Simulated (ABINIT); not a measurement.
# Iridium (Fm-3m): phonons and their coupling to the electrons

How strong is the electron-phonon coupling in Iridium (Fm-3m)?

Method: DFT PBE, scalar-relativistic, plane waves, PseudoDojo norm-conserving pseudopotentials, in ABINIT 10.8.3.

Report form: the programs' logs are mostly left out.

The database entry behind the starting cell differs from later determinations by our own check (0.1 to 0.3 % short, probably kX units), so it need not match the best structure at ambient conditions.

### Step 1. The structure

The structure is cubic, space group Fm-3m (No. 225). The conventional cell has a = 3.831 Å, b = 3.831 Å, c = 3.831 Å, α = 90.00°, β = 90.00°, γ = 90.00°. Nearest to Ir lie 12 Ir at 2.71 Å.

Coordinates:

```cif
data_structure
_symmetry_space_group_name_H-M 'P 1'
_symmetry_Int_Tables_number 1
_cell_length_a 2.7091
_cell_length_b 2.7091
_cell_length_c 2.7091
_cell_angle_alpha 60.000
_cell_angle_beta 60.000
_cell_angle_gamma 60.000
_cell_volume 14.06
loop_
_atom_site_label
_atom_site_type_symbol
_atom_site_fract_x
_atom_site_fract_y
_atom_site_fract_z
_atom_site_occupancy
Ir1 Ir 0.00000 0.00000 0.00000 1
```

### Step 2. A first look

A first run with smearing and empty bands tells whether the crystal has a gap, which decides between fixed occupations and smearing later on.

File probe.abi:

```
# ground state
tolvrs 1.0d-08
prtden 1
prtwf 1

# basis, mesh and filling
ecut 30.0
ngkpt 8 8 8
nshiftk 1
shiftk 0.0 0.0 0.0
istwfk *1
occopt 7
tsmear 0.005
nband 15
nstep 100
diemac 9.0
prtebands 0
prtgsr 0

# cell and atoms
acell 3*1.0 Angstrom
rprim 
    0.0 1.9156 1.9156
    1.9156 0.0 1.9156
    1.9156 1.9156 0.0
ntypat 1
znucl 77
natom 1
typat 1
xred 
    0.0 0.0 0.0
pp_dirpath "./pseudo"
pseudos "Ir.upf"
```

Run with:

```sh
> OMP_NUM_THREADS=1 mpirun -n 8 abinit probe.abi > probe.log
```

It took 3.7 s on 8 MPI ranks of AMD EPYC 7B13 (Zen 3), shared host; 27 s of CPU time.

Numbers from this step:

| Item | Value |
| --- | --- |
| volume per atom | 14.06 Å³ |
| pressure | 11.44 GPa |
| gap on the k-mesh | 0 eV |

No gap opens on this mesh, so smearing is kept; the printed pressure holds the stress of the finite basis too.

### Step 3. Relaxing the cell and atoms

The harmonic expansion needs vanishing forces, and a free crystal bears no stress, so cell and atoms are brought to rest. Stress is more sensitive to the basis than forces are: the last 3 Ha under the cutoff are smoothed with ecutsm, and the cutoff is raised above that of the later runs.

File relax.abi:

```
# relaxation
ionmov 2
optcell 2
dilatmx 1.08
ntime 40
tolmxf 1.0d-05
tolvrs 1.0d-14
prtwf 0
prtden 0
chksymtnons 0

# basis, mesh and filling
ecut 38.0
ecutsm 3.0
ngkpt 12 12 12
nshiftk 1
shiftk 0.0 0.0 0.0
istwfk *1
occopt 7
tsmear 0.01
nband 15
nstep 100
diemac 1000000.0
prtebands 0
prtgsr 0

# cell and atoms
acell 3*1.0 Angstrom
rprim 
    0.0 1.9156 1.9156
    1.9156 0.0 1.9156
    1.9156 1.9156 0.0
ntypat 1
znucl 77
natom 1
typat 1
xred 
    0.0 0.0 0.0
pp_dirpath "./pseudo"
pseudos "Ir.upf"
```

Run with:

```sh
> OMP_NUM_THREADS=1 mpirun -n 8 abinit relax.abi > relax.log
```

The job ended after 16 s (8 MPI ranks; 2.1 min of CPU time).

Step by step:

```
step  energy less that of the first step (eV)  largest force (eV/Å)  volume (Å³)
   1                                   0.0000                0.0000        14.06
   2                                  -0.0127                0.0000        14.52
   3                                  -0.0130                0.0000        14.46
   4                                  -0.0130                0.0000        14.46
```

```
conventional cell, symmetrised  before  after  change
                         a (Å)   3.831  3.867  +0.9 %
                         b (Å)   3.831  3.867  +0.9 %
                         c (Å)   3.831  3.867  +0.9 %
              volume (Å³/atom)   14.06  14.46  +2.9 %
```

Final coordinates:

```xyz
1
Lattice="0.0000 1.9337 1.9337 1.9337 0.0000 1.9337 1.9337 1.9337 0.0000" Properties=species:S:1:pos:R:3 pbc="T T T"
Ir    0.0000    0.0000    0.0000
```

Read from the output:

* volume per atom: 14.46 Å³
* pressure: 4.59e-4 GPa

The volume changes by +2.9 % in this run and stands +2.9 % from the first cell.

### Step 4. Ground state

The response is built on these wavefunctions, so the potential is converged far more tightly than an energy would need. Smearing stays on, as the first look found no gap above 0.3 eV.

File gs.abi:

```
# ground state
tolvrs 1.0d-16
prtden 1
prtwf 1

# basis, mesh and filling
ecut 30.0
ngkpt 12 12 12
nshiftk 1
shiftk 0.0 0.0 0.0
istwfk *1
occopt 7
tsmear 0.01
nband 15
nstep 100
diemac 1000000.0
prtebands 0
prtgsr 0

# cell and atoms
acell 3*1.0 Angstrom
rprim 
    0.0 1.933734599 1.933734599
    1.933734599 0.0 1.933734599
    1.933734599 1.933734599 0.0
ntypat 1
znucl 77
natom 1
typat 1
xred 
    0.0 0.0 0.0
pp_dirpath "./pseudo"
pseudos "Ir.upf"
```

Run with:

```sh
> OMP_NUM_THREADS=1 mpirun -n 8 abinit gs.abi > gs.log
```

Wall time 6.2 s (8 MPI ranks); 48 s of CPU time.

This step gave:

- pressure: -0.8694 GPa

The cell stands at -0.87 GPa: the relaxation ran with a smoothed and higher cutoff, and the difference is a stress of the finite basis.

### Step 5. Linear response at Γ

At q = 0 one unit cell holds all displacements. The response is solved for single atoms along the cell's directions, and symmetry skips those that follow from others. The crystal is treated as a metal, which screens a static field, so no field response is asked.

File dfpt_gamma.abi:

```

# common to the responses
getwfk_filepath "gso_WFK"
kptopt 2
nqpt 1
qpt 0.0 0.0 0.0
asr 0
chneut 0

# displacements
rfphon 1
rfatpol 1 1
rfdir 1 1 1
tolvrs 1.0d-10
prtwf 0
prtpot 1

# basis, mesh and filling
ecut 30.0
ngkpt 12 12 12
nshiftk 1
shiftk 0.0 0.0 0.0
istwfk *1
occopt 7
tsmear 0.01
nband 15
nstep 100
diemac 1000000.0
prtebands 0
prtgsr 0

# cell and atoms
acell 3*1.0 Angstrom
rprim 
    0.0 1.933734599 1.933734599
    1.933734599 0.0 1.933734599
    1.933734599 1.933734599 0.0
ntypat 1
znucl 77
natom 1
typat 1
xred 
    0.0 0.0 0.0
pp_dirpath "./pseudo"
pseudos "Ir.upf"
```

Run with:

```sh
> OMP_NUM_THREADS=1 mpirun -n 8 abinit dfpt_gamma.abi > dfpt_gamma.log
```

Run time: 17 s. Hardware: 8 MPI ranks.

With one atom there are acoustic modes alone, which should vanish; they come out at 2.88 cm⁻¹ in size, the error that the sum rule removes later.

### Step 6. Phonons on a q mesh

Linear response treats each wavevector of the 4×4×4 mesh in the unit cell; the first-order potentials are kept for the electron-phonon matrix elements.

File dfpt_q.abi:

```
ndtset 7

# wavevectors
qpt1 0.25 0.0 0.0
qpt2 0.5 0.0 0.0
qpt3 0.25 0.25 0.0
qpt4 0.5 0.25 0.0
qpt5 -0.25 0.25 0.0
qpt6 0.5 0.5 0.0
qpt7 -0.25 0.5 0.25

# displacements
getwfk_filepath "gso_WFK"
getwfq_filepath "gso_WFK"
kptopt 3
nqpt 1
rfphon 1
rfatpol 1 1
rfdir 1 1 1
tolvrs 1.0d-10
prtwf 0
prtpot 1

# basis, mesh and filling
ecut 30.0
ngkpt 12 12 12
nshiftk 1
shiftk 0.0 0.0 0.0
istwfk *1
occopt 7
tsmear 0.01
nband 15
nstep 100
diemac 1000000.0
prtebands 0
prtgsr 0

# cell and atoms
acell 3*1.0 Angstrom
rprim 
    0.0 1.933734599 1.933734599
    1.933734599 0.0 1.933734599
    1.933734599 1.933734599 0.0
ntypat 1
znucl 77
natom 1
typat 1
xred 
    0.0 0.0 0.0
pp_dirpath "./pseudo"
pseudos "Ir.upf"
```

Run with:

```sh
> OMP_NUM_THREADS=1 mpirun -n 8 abinit dfpt_q.abi > dfpt_q.log
```

It took 20 min on 8 MPI ranks.

Numbers from this step:

```
lowest mode on the q mesh (acoustic ones at the zone centre apart) : 85.25 cm⁻¹
```

Frequencies (cm⁻¹) before the sum rule at the irreducible wavevectors but Γ, which is solved apart; negative means imaginary. Frequencies by wavevector:

```csv
q (fractions),star,mode 1,mode 2,mode 3
0.25 0 0,8,85.25,85.25,163.3
0.5 0 0,4,113.7,113.7,193.5
0.25 0.25 0,6,111.4,111.4,174.7
0.5 0.25 0,24,132.7,148.6,182.2
-0.25 0.25 0,12,123.5,137.6,182.9
0.5 0.5 0,3,141.3,141.3,191.1
-0.25 0.5 0.25,6,157.6,164.4,164.4
```

### Step 7. Interpolated phonon bands

anaddb transforms the dynamical matrices to force constants and back along the path; points of the mesh come back as solved, but for the sum rule and, in polar crystals, the LO-TO term at Γ; the rest is interpolation.

File anaddb.abi:

```
ddb_filepath "all_DDB"
output_file "anaddb.abo"
outdata_prefix "anaddb"
ifcflag 1
ngqpt 4 4 4
nqshft 1
q1shft 0.0 0.0 0.0
asr 1
chneut 0
dipdip 0
dipquad 0
quadquad 0
enunit 0
eivec 0
nph1l 62
qph1l 
    0.0 0.0 0.0 1.0
    0.05 0.0 0.05 1.0
    0.1 0.0 0.1 1.0
    0.15 0.0 0.15 1.0
    0.2 0.0 0.2 1.0
    0.25 0.0 0.25 1.0
    0.3 0.0 0.3 1.0
    0.35 0.0 0.35 1.0
    0.4 0.0 0.4 1.0
    0.45 0.0 0.45 1.0
    0.5 0.0 0.5 1.0
    0.5125 0.025 0.5125 1.0
    0.525 0.05 0.525 1.0
    0.5375 0.075 0.5375 1.0
    0.55 0.1 0.55 1.0
    0.5625 0.125 0.5625 1.0
    0.575 0.15 0.575 1.0
    0.5875 0.175 0.5875 1.0
    0.6 0.2 0.6 1.0
    0.6125 0.225 0.6125 1.0
    0.625 0.25 0.625 1.0
    0.375 0.375 0.75 1.0
    0.3375 0.3375 0.675 1.0
    0.3 0.3 0.6 1.0
    0.2625 0.2625 0.525 1.0
    0.225 0.225 0.45 1.0
    0.1875 0.1875 0.375 1.0
    0.15 0.15 0.3 1.0
    0.1125 0.1125 0.225 1.0
    0.075 0.075 0.15 1.0
    0.0375 0.0375 0.075 1.0
    0.0 0.0 0.0 1.0
    0.05 0.05 0.05 1.0
    0.1 0.1 0.1 1.0
    0.15 0.15 0.15 1.0
    0.2 0.2 0.2 1.0
    0.25 0.25 0.25 1.0
    0.3 0.3 0.3 1.0
    0.35 0.35 0.35 1.0
    0.4 0.4 0.4 1.0
    0.45 0.45 0.45 1.0
    0.5 0.5 0.5 1.0
    0.5 0.475 0.525 1.0
    0.5 0.45 0.55 1.0
    0.5 0.425 0.575 1.0
    0.5 0.4 0.6 1.0
    0.5 0.375 0.625 1.0
    0.5 0.35 0.65 1.0
    0.5 0.325 0.675 1.0
    0.5 0.3 0.7 1.0
    0.5 0.275 0.725 1.0
    0.5 0.25 0.75 1.0
    0.5 0.225 0.725 1.0
    0.5 0.2 0.7 1.0
    0.5 0.175 0.675 1.0
    0.5 0.15 0.65 1.0
    0.5 0.125 0.625 1.0
    0.5 0.1 0.6 1.0
    0.5 0.075 0.575 1.0
    0.5 0.05 0.55 1.0
    0.5 0.025 0.525 1.0
    0.5 0.0 0.5 1.0
```

File mrgddb.in:

```
all_DDB
merged
8
dfpt_gammao_DDB
dfpt_qo_DS1_DDB
dfpt_qo_DS2_DDB
dfpt_qo_DS3_DDB
dfpt_qo_DS4_DDB
dfpt_qo_DS5_DDB
dfpt_qo_DS6_DDB
dfpt_qo_DS7_DDB
```

Run with:

```sh
> mrgddb < mrgddb.in > mrgddb.log
> OMP_NUM_THREADS=1 anaddb anaddb.abi > anaddb.log
```

Run time: 0.74 s. Hardware: 1 thread.

This step gave:

```
lowest frequency on the path : 0 cm⁻¹
```

Anaddb. Phonon branches along the path, in cm⁻¹:

```csv
point,branch 1,branch 2,branch 3
Γ,0,0,0
halfway,111,111,175
X,141,141,191
halfway,142,148,186
U,141,164,174
jump to K,141,164,174
halfway,103,114,174
Γ,0,0,0
halfway,85,85,163
L,114,114,194
halfway,133,146,182
W,158,164,164
halfway,148,149,182
X,141,141,191
```

All branches are real along the path.

### Step 8. Sums over the zone

Sums over the zone need many more wavevectors than were solved, so the interpolation is sampled on a dense mesh.

File anaddb.abi:

```
ddb_filepath "all_DDB"
output_file "anaddb.abo"
outdata_prefix "anaddb"
ifcflag 1
ngqpt 4 4 4
nqshft 1
q1shft 0.0 0.0 0.0
asr 1
chneut 0
dipdip 0
dipquad 0
quadquad 0
prtdos 2
ng2qpt 20 20 20
dosdeltae 4.5563e-06
ntemper 11
temperinc 100.0
tempermin 0.0
```

Run with:

```sh
> OMP_NUM_THREADS=1 anaddb anaddb.abi > anaddb.log
```

The job ended after 0.85 s (1 thread).

Numbers from this step:

```yaml
share_of_modes_beyond_3i_cm_minus1_on_the_dense_interpolated_mesh: 0
zero_point_energy_per_atom: 26.8 meV
heat_capacity_at_300_k: 23.93 J/(mol atoms K)
vibrational_entropy_at_300_k: 35.40 J/(mol atoms K)
```

The phonon density of states has structure finer than the step of the table below, so its rows give means over 10 cm⁻¹, whole bins alone (the curve runs from -30 to 224 cm⁻¹). Peaks (cm⁻¹: height): 142.0: 0.0585, 183.0: 0.0797.

Tetrahedra. Phonon density of states against wavenumber; means over each step:

```csv
wavenumber (cm⁻¹),phonon density of states (1/cm⁻¹/cell)
0,0
10,2.1e-5
20,1.3e-4
30,3.8e-4
40,7.9e-4
50,0.00131
60,0.00208
70,0.00313
80,0.00464
90,0.00692
100,0.0106
110,0.0184
120,0.0296
130,0.0363
140,0.0475
150,0.0305
160,0.0172
170,0.0130
180,0.0512
190,0.0262
200,0
```

Harmonic thermodynamic functions per atom, summed over the density of states scaled to three modes an atom; melting is ignored. Thermodynamic functions:

| T (K) | F_vib (meV/atom) | S (J/mol-atom/K) | C_V (J/mol-atom/K) |
| --- | --- | --- | --- |
| 0 | 26.8 | 0 | 0 |
| 50 | 26.45 | 2.776 | 7.572 |
| 100 | 22.76 | 11.63 | 17.57 |
| 200 | 2.76 | 25.9 | 22.75 |
| 300 | -29.3 | 35.4 | 23.93 |
| 400 | -69.75 | 42.35 | 24.37 |
| 500 | -116.6 | 47.81 | 24.57 |
| 600 | -168.5 | 52.3 | 24.68 |
| 700 | -224.8 | 56.11 | 24.75 |
| 800 | -284.7 | 59.42 | 24.8 |
| 900 | -347.8 | 62.34 | 24.83 |
| 1000 | -413.8 | 64.96 | 24.85 |

At 300 K the heat capacity has reached 96 % of the Dulong-Petit value.

### Step 9. Levels on a dense mesh

The coupling is a sum over pairs of states at the Fermi level and needs a much denser mesh than the density does.

File nscf.abi:

```
# bands on a dense mesh
iscf -2
getden_filepath "gso_DEN"
tolwfr 1.0d-16
nbdbuf 2
prtwf 1

# basis, mesh and filling
ecut 30.0
ngkpt 36 36 36
nshiftk 1
shiftk 0.0 0.0 0.0
istwfk *1
occopt 7
tsmear 0.01
nband 15
nstep 100
diemac 1000000.0
prtebands 0
prtgsr 0

# cell and atoms
acell 3*1.0 Angstrom
rprim 
    0.0 1.933734599 1.933734599
    1.933734599 0.0 1.933734599
    1.933734599 1.933734599 0.0
ntypat 1
znucl 77
natom 1
typat 1
xred 
    0.0 0.0 0.0
pp_dirpath "./pseudo"
pseudos "Ir.upf"
```

Run with:

```sh
> OMP_NUM_THREADS=1 mpirun -n 8 abinit nscf.abi > nscf.log
```

The job ended after 60 s (8 MPI ranks; 8 min of CPU time).

### Step 10. Electron-phonon sums

The double-delta sum over the Fermi surface is done by tetrahedra, which need no width.

File eph.abi:

```
# electron-phonon driver
optdriver 7
eph_task 1
getwfk_filepath "nscfo_WFK"
getddb_filepath "all_DDB"
getdvdb_filepath "all_DVDB"
ddb_ngqpt 4 4 4
eph_intmeth 2
eph_fsewin 0.15
symdynmat 0
dipdip 0
dipquad 0
quadquad 0
ph_ngqpt 12 12 12
ph_nqshift 1
ph_qshift 0.0 0.0 0.0
ph_intmeth 1
ph_smear 3.0 meV
ph_ndivsm 8
ph_nqpath 3
ph_qpath 
    0.0 0.0 0.0
    0.5 0.0 0.5
    0.625 0.25 0.625
prtphdos 0

# basis, mesh and filling
ecut 30.0
ngkpt 36 36 36
nshiftk 1
shiftk 0.0 0.0 0.0
istwfk *1
occopt 7
tsmear 0.01
nband 15
nstep 100
diemac 1000000.0
prtebands 0
prtgsr 0

# cell and atoms
acell 3*1.0 Angstrom
rprim 
    0.0 1.933734599 1.933734599
    1.933734599 0.0 1.933734599
    1.933734599 1.933734599 0.0
ntypat 1
znucl 77
natom 1
typat 1
xred 
    0.0 0.0 0.0
pp_dirpath "./pseudo"
pseudos "Ir.upf"
```

Run with:

```sh
> mrgdv merge all_DVDB dfpt_gammao_POT1 dfpt_qo_DS1_POT1 dfpt_qo_DS1_POT2 dfpt_qo_DS2_POT1 dfpt_qo_DS2_POT2 dfpt_qo_DS3_POT1 dfpt_qo_DS4_POT1 dfpt_qo_DS4_POT2 dfpt_qo_DS4_POT3 dfpt_qo_DS5_POT1 dfpt_qo_DS5_POT3 dfpt_qo_DS6_POT1 dfpt_qo_DS7_POT1 dfpt_qo_DS7_POT2
> OMP_NUM_THREADS=1 mpirun -n 8 abinit eph.abi > eph.log
```

Wall time 4.5 min (8 MPI ranks); 36 min of CPU time.

This step gave:

```yaml
electron_phonon_coupling_constant: 0.5385
density_of_states_at_the_fermi_level: 0.9418 states/eV/cell
logarithmic_mean_frequency_weighted_by_the_coupling: 204.9 K
```

Couplings of single modes at the solved wavevectors; frequencies and widths converted from Hartree. Mode couplings:

```
 q (fractions)  mode  frequency (cm⁻¹)  lambda  linewidth (GHz)
      0.25 0 0     1              85.3  0.1816            14.53
      0.25 0 0     2              85.3  0.1818            14.54
      0.25 0 0     3             163.4  0.0806            23.66
       0.5 0 0     1             113.8  0.1882             26.8
       0.5 0 0     2             113.8  0.1879            26.76
       0.5 0 0     3             193.5   0.077             31.7
   0.25 0.25 0     1             111.4  0.0845            11.54
   0.25 0.25 0     2             111.4  0.0845            11.54
   0.25 0.25 0     3             174.7  0.0359            12.05
    0.5 0.25 0     1             132.7  0.1486            28.81
    0.5 0.25 0     2             148.6  0.2763            67.13
    0.5 0.25 0     3             182.2  0.1506               55
  -0.25 0.25 0     1             123.6  0.1116            18.75
  -0.25 0.25 0     2             137.7  0.4122            85.91
  -0.25 0.25 0     3             182.9  0.2032            74.79
     0.5 0.5 0     1             141.3  0.1823            40.05
     0.5 0.5 0     2             141.3  0.1823            40.05
     0.5 0.5 0     3             191.1  0.2423             97.3
-0.25 0.5 0.25     1             157.6  0.1713            46.78
-0.25 0.5 0.25     2             164.5  0.2071             61.6
-0.25 0.5 0.25     3             164.5  0.2065            61.43
```

ω_log is not in the output file: it is worked out here from the mode couplings with the weights of the stars. The run also writes an interpolated α²F; it is smeared by 3 meV, which distorts soft spectra, and is not used here.

λ sums to 0.54 on the q mesh, where the acoustic modes at Γ count as zero; the strongest single coupling, 0.41, is that of mode 2 at q = (-0.25 0.25 0) (the Gaussian sums give totals of 0.48 and 0.45).

[end of part 1 of 2]

[Host names and launcher messages were left out of these logs when they were recorded.]

[Logs are printed without paths, hosts, clocks, repeated set-up lines and the standing remarks that a program may print on its own settings, such as how far it seeks lower states.]

[Hosts, paths, dates, database ids (printed as entryN), source tags and the programs' standing remarks are cut or masked in the printed files.]
